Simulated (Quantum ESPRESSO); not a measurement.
Two runs for the O K edge of atom 5 in Ca3SnO (Pm-3m). Run A: Quantum ESPRESSO XSpectra, LDA, excited-electron core hole (neutral cell), 10-atom cell with 6.8 Å between holes, 6×6×6 k points, dipole transitions, Lorentzian half width 0.4 eV. Run B differs in one choice.

Energy from the energy zero of the input (xe0, at the border of filled and empty states); intensity scaled to a mean of 1 over the first 20 eV:

| E (eV) | A | B |
| --- | --- | --- |
| -2.00 | 0.09 | 0.03 |
| -1.25 | 0.15 | 0.06 |
| -0.50 | 0.35 | 0.15 |
| 0.25 | 1.25 | 1.42 |
| 1.00 | 1.60 | 1.83 |
| 1.75 | 1.42 | 1.67 |
| 2.50 | 1.02 | 0.61 |
| 3.25 | 1.81 | 1.77 |
| 4.00 | 2.29 | 2.62 |
| 4.75 | 1.87 | 2.41 |
| 5.50 | 0.79 | 0.38 |
| 6.25 | 1.02 | 1.08 |
| 7.00 | 0.99 | 1.05 |
| 7.75 | 0.64 | 0.56 |
| 8.50 | 0.46 | 0.30 |
| 9.25 | 0.55 | 0.54 |
| 10.00 | 0.58 | 0.54 |
| 10.75 | 0.60 | 0.58 |
| 11.50 | 0.55 | 0.40 |
| 12.25 | 0.72 | 0.62 |
| 13.00 | 0.95 | 1.10 |
| 13.75 | 0.91 | 0.89 |
| 14.50 | 0.96 | 1.04 |
| 15.25 | 0.79 | 0.65 |
| 16.00 | 0.85 | 0.80 |
| 16.75 | 0.82 | 0.76 |
| 17.50 | 0.69 | 0.55 |
| 18.25 | 0.84 | 0.95 |
| 19.00 | 0.88 | 0.77 |
| 19.75 | 1.23 | 1.61 |
| 20.50 | 0.88 | 0.74 |
| 21.25 | 0.86 | 0.80 |
| 22.00 | 0.82 | 0.75 |
| 22.75 | 0.91 | 1.09 |
| 23.50 | 0.67 | 0.59 |
| 24.25 | 0.66 | 0.67 |
| 25.00 | 0.76 | 0.79 |
| 25.75 | 0.79 | 0.83 |
| 26.50 | 0.72 | 0.70 |
| 27.25 | 0.68 | 0.61 |
| 28.00 | 0.81 | 0.83 |
| 28.75 | 0.83 | 0.79 |
| 29.50 | 0.85 | 0.88 |
| 30.25 | 0.74 | 0.68 |
| 31.00 | 0.75 | 0.73 |
| 31.75 | 0.72 | 0.76 |

**Question.** What was changed?
a) the plane-wave cutoff
b) the broadening
c) the volume of the cell
d) the k mesh of the spectrum

(b): run B changes the broadening from Lorentzian half width 0.4 eV to Lorentzian half width 0.15 eV. Against the first run the r.m.s. difference is 18 %. The highest intensity below 16 eV goes from 3.8 eV (2.40) to 3.6 eV (3.21). Other settings could leave a like mark; this is the one that was changed.

Wall times in the study that this comes from, which may hold more runs than are used here (LDA, Ca3SnO, cutoff 50 Ry), on shared hosts:

| program | run | atoms | k-mesh | core hole | hardware | wall time |
| --- | --- | --- | --- | --- | --- | --- |
| Quantum ESPRESSO's pw.x | SCF | 5 | 6×6×6 | – | 4 MPI ranks of Arm Neoverse V2 | 25 s |
| Quantum ESPRESSO's pw.x | SCF | 10 | 5×5×5 | XCH | 4 MPI ranks of Arm Neoverse V2 | 70 s |
| Quantum ESPRESSO's xspectra.x | absorption spectrum | 10 | 6×6×6 | XCH | 4 MPI ranks of Arm Neoverse V2 | 3.5 min |
| Quantum ESPRESSO's xspectra.x | a stored spectrum broadened anew | 10 | 6×6×6 | XCH | 1 thread of Arm Neoverse V2 | 2.7 s |

Each time is that of one step. Some steps read the files of earlier runs, which need not all be listed here.

[Hosts, paths, dates, database ids (printed as entryN), source tags and the programs' standing remarks are cut or masked in the printed files.]

[Lists of maxima count a maximum above −3 eV only where it reaches 4 % of the highest in the window and stands out from its surroundings by 2 % of it (1.5 % where it reaches 55 %); shoulders and weaker maxima are passed over, and of the rest the first, up to two pre-edge ones and the few strongest are named.]

[This study's Quantum ESPRESSO runs used version 7.5.]
